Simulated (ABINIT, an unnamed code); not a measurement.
# NiO2 (P-3m1): Bethe-Salpeter spectra with ABINIT, part 2 of 2

Aim: the absorption spectrum of NiO2 (P-3m1) with electron-hole interaction, and what each part of the kernel does.

ABINIT 10.8.3.22 (patched build) and the unnamed code; LDA and many-body steps on it, plane waves. Known limits of the many-body steps: not at the basis limit; no spin polarisation; d states lean on the start; coarse k mesh; bindings not settled in the k mesh.

So far. Step 13 (Empty states on the mesh, 6×6×4 mesh, 30 bands): On this mesh the gap is 0.752 eV.

## 14. Denser, shifted k mesh (6×6×4)

This step: Bethe-Salpeter equation on LDA with a scissors shift, plane waves, norm-conserving pseudopotentials.

Input file run.abi:

```
acell 3*1.0 Angstrom
rprim 
  2.798781865034 -0.000000000008 0.000000000000
  -1.399390932510 2.423816194775 0.000000000000
  0.000000000000 0.000000000000 4.618273000000
ntypat 2
znucl 28 8
natom 3
typat 1 2 2
xred 
  0.000000000000 0.000000000000 0.500000000000
  0.666666666667 0.333333333333 0.706039000000
  0.333333333333 0.666666666667 0.293961000000
pp_dirpath "pseudos"
pseudos "Ni.upf, O.upf"
ecut 45
ngkpt 6 6 4
nshiftk 1
shiftk 0.11 0.21 0.31
kptopt 3
chksymbreak 0
istwfk *1
occopt 1
irdwfk 1
optdriver 99
bs_calctype 1
mbpt_sciss 1.000 eV
bs_loband 8
nband 17
bs_exchange_term 1
bs_coulomb_term 21
bs_coupling 0
bs_algorithm 2
bs_freq_mesh 0 8 0.05 eV
zcut 0.15 eV
ecuteps 3
ecutwfn 22.5
inclvkb 2
mdf_epsinf 8.58
irdden 1
bs_haydock_niter 300
bs_haydock_tol -0.02 0
indata_prefix "in"
outdata_prefix "out"
tmpdata_prefix "tmp"
```

Started as:

```
> abinit run.abi > log
```

Numbers from this step:

```
direct gap of the transition levels : 2.092 eV
transitions in the window           : 2304
Coulomb term of one mesh cell       : 0.2885 eV
```

Mean over the three Cartesian directions of q; broadening 0.15 eV; transition window only. Limits: finite bands, cutoff and mesh; no spin polarisation; d states lean on the start; coarse k mesh; exciton not shown settled in the k mesh. ε₂ against photon energy; read off at these points:

```csv
photon energy (eV),BSE,no electron-hole interaction,"Kohn-Sham, no shift"
0.00,0,0,0
0.20,0.137,0.0491,0.178
0.40,0.290,0.101,0.389
0.60,0.478,0.159,0.687
0.80,0.733,0.227,1.22
1.00,1.12,0.313,2.56
1.20,1.78,0.427,5.34
1.40,3.10,0.591,8.26
1.60,6.54,0.854,12.4
1.80,18.2,1.36,16.9
2.00,38.9,2.68,19.1
2.05,41.3,3.29,19.1
2.10,40.5,3.96,19.1
2.20,31.5,5.45,19.0
2.40,17.4,8.34,17.8
2.60,12.2,12.5,17.1
2.80,11.0,17.0,14.6
3.00,10.7,19.1,11.5
3.10,10.1,19.2,10.2
3.20,8.70,19.0,8.96
3.40,5.76,17.9,6.86
3.60,4.54,17.1,6.88
3.80,3.80,14.6,7.22
4.00,3.31,11.5,7.53
4.20,3.24,8.99,6.00
4.40,3.20,6.89,5.23
4.60,3.46,6.91,5.05
4.80,2.26,7.25,7.04
5.00,1.51,7.55,7.72
5.20,1.36,6.02,6.38
5.40,1.59,5.25,4.46
5.60,1.55,5.06,3.04
5.80,1.24,7.06,2.53
6.00,0.935,7.74,2.59
6.20,0.748,6.40,2.40
6.40,0.739,4.47,2.09
6.60,0.758,3.05,2.04
6.80,0.700,2.54,2.20
7.00,0.591,2.60,1.79
7.20,0.486,2.41,1.14
7.40,0.446,2.10,0.541
7.60,0.351,2.05,0.325
7.80,0.243,2.21,0.227
```

## 15. First band above the last

run.abi, as its differences from that of step 14:

```diff
@@ -16,6 +16,6 @@
 ecut 45
-ngkpt 6 6 4
+ngkpt 3 3 2
 nshiftk 1
-shiftk 0.11 0.21 0.31
-kptopt 3
+shiftk 0 0 0
+kptopt 1
 chksymbreak 0
@@ -27,17 +27,14 @@
 mbpt_sciss 1.000 eV
-bs_loband 8
+bs_loband 18
 nband 17
 bs_exchange_term 1
-bs_coulomb_term 21
+bs_coulomb_term 11
 bs_coupling 0
-bs_algorithm 2
-bs_freq_mesh 0 8 0.05 eV
+bs_algorithm 1
+bs_freq_mesh 0 6 0.05 eV
 zcut 0.15 eV
-ecuteps 3
+ecuteps 3.6
 ecutwfn 22.5
 inclvkb 2
-mdf_epsinf 8.58
-irdden 1
-bs_haydock_niter 300
-bs_haydock_tol -0.02 0
+irdscr 1
 indata_prefix "in"
```

Started as:

```
> abinit run.abi > log
```

The run stopped with an error.

The program's words: Wrong number of transitions: my_hsize= 0

The fault put into this input: a window without a filled band.

## 16. The runs together

```csv
run,mesh,transitions,broadening (eV),direct gap (eV),lowest state (eV),binding (eV),mesh cell's term (eV),tallest peak (eV),height
excitons,3×3×2,288,0.15,2.661,1.599,1.062,0.523,2.95,16.8
triplet (no exchange term),3×3×2,216,0.15,2.661,1.591,1.071,0.523,-,-
beyond Tamm-Dancoff,3×3×2,216,0.15,2.661,1.600,1.061,0.523,3.00,16.8
RPA with local fields (no direct term),3×3×2,288,0.15,2.661,-,-,-,3.65,12.4
model screening,3×3×2,288,0.15,2.661,-,-,0.577,2.25,25.5
"denser, shifted k mesh (6×6×4)",6×6×4,2304,0.15,2.092,-,-,0.289,2.05,41.3
"denser, shifted k mesh (6×6×4)",6×6×4,2304,0.15,2.092,-,-,0.289,2.05,41.3
```

## 17. What came out

| Quantity | Value |
| --- | --- |
| excitons | lowest state 1.599 eV |
| triplet (no exchange term) | lowest state 1.591 eV |
| beyond Tamm-Dancoff | lowest state 1.600 eV |
| RPA with local fields (no direct term) | tallest peak 3.6 eV |
| model screening | tallest peak 2.2 eV |
| denser, shifted k mesh (6×6×4) | tallest peak 2.0 eV |
| denser, shifted k mesh (6×6×4) | tallest peak 2.0 eV |

**Reading.** On the 3×3×2 mesh the lowest exciton lies at 1.599 eV, 1.062 eV below the direct gap; one cell of the mesh carries a screened Coulomb term of 0.52 eV by a cubic estimate, rough for this lattice, so this binding is not shown settled. That state is dark or weak; the first strong one lies at 1.959 eV. Bindings below are those of the lowest state. Triplet (no exchange term), against «excitons (3×3×2)»: the lowest state moves by −0.009 eV (keys changed: bs_loband, bs_exchange_term and bs_freq_mesh). Triplets are dark. Beyond Tamm-Dancoff, against «excitons (3×3×2)»: the lowest state stays within 0.01 eV (keys changed: bs_loband, bs_coupling and bs_freq_mesh). RPA with local fields (no direct term), against «excitons (3×3×2)»: the tallest peak goes from 2.95 eV to 3.65 eV (keys changed: bs_coulomb_term, bs_algorithm, bs_haydock_niter and bs_haydock_tol). Model screening, against «excitons (3×3×2)»: the tallest peak goes from 2.95 eV to 2.25 eV (keys changed: bs_coulomb_term, bs_algorithm, irdscr, mdf_epsinf, irdden, bs_haydock_niter and bs_haydock_tol). Denser, shifted k mesh (6×6×4), against «model screening (3×3×2)»: the tallest peak goes from 2.25 eV to 2.05 eV (keys changed: ngkpt, shiftk, kptopt, bs_freq_mesh and ecuteps). Denser, shifted k mesh (6×6×4), against «denser, shifted k mesh (6×6×4)»: the tallest peak stays. For «beyond Tamm-Dancoff» the program prints the energy to 0.01 eV alone, so further digits and smaller shifts mean nothing. A rigid shift treats all transitions alike. In the G0W0 table the openings from the upper filled bands to the empty bands at the same k run from +0.86 to +1.11 eV (median +0.94), where the shift is +1.00 eV, so peaks stand off by such differences. Lines within a few meV of each other can be one level split by numerical noise, or distinct levels. Screening is static and electronic alone, and only transitions inside the band window count. The 3×3×2 mesh is coarse for this cell, which bears on the long-range parts of exchange and screening. The runs have no spin polarisation. For a closed low-spin shell that is the natural state; where a d or f shell is open it is a constraint, and the gap is then not the crystal's own. With d states at the gap, one-shot GW leans hard on its start.

[Paths, hosts, dates, memory and timing lines, banners, echoed tables and standing remarks are left out of the program output.]

[Logs are printed without paths, hosts, clocks, repeated set-up lines and the standing remarks that a program may print on its own settings, such as how far it seeks lower states.]

[Runs of the session that timed out or met a known fault of the program may be left out.]

[Hosts, paths, dates, database ids (printed as entryN), source tags and the programs' standing remarks are cut or masked in the printed files.]

[G0W0 gaps are taken among the corrected bands and points alone; a level outside them can change the order at an edge.]

[Where the unnamed code stands beside ABINIT at settings called matched, ABINIT's density can come from a denser mesh and the files from another edition; pairs whose starting gaps differed by over 0.03 eV were left out, so agreement reads better than it is.]
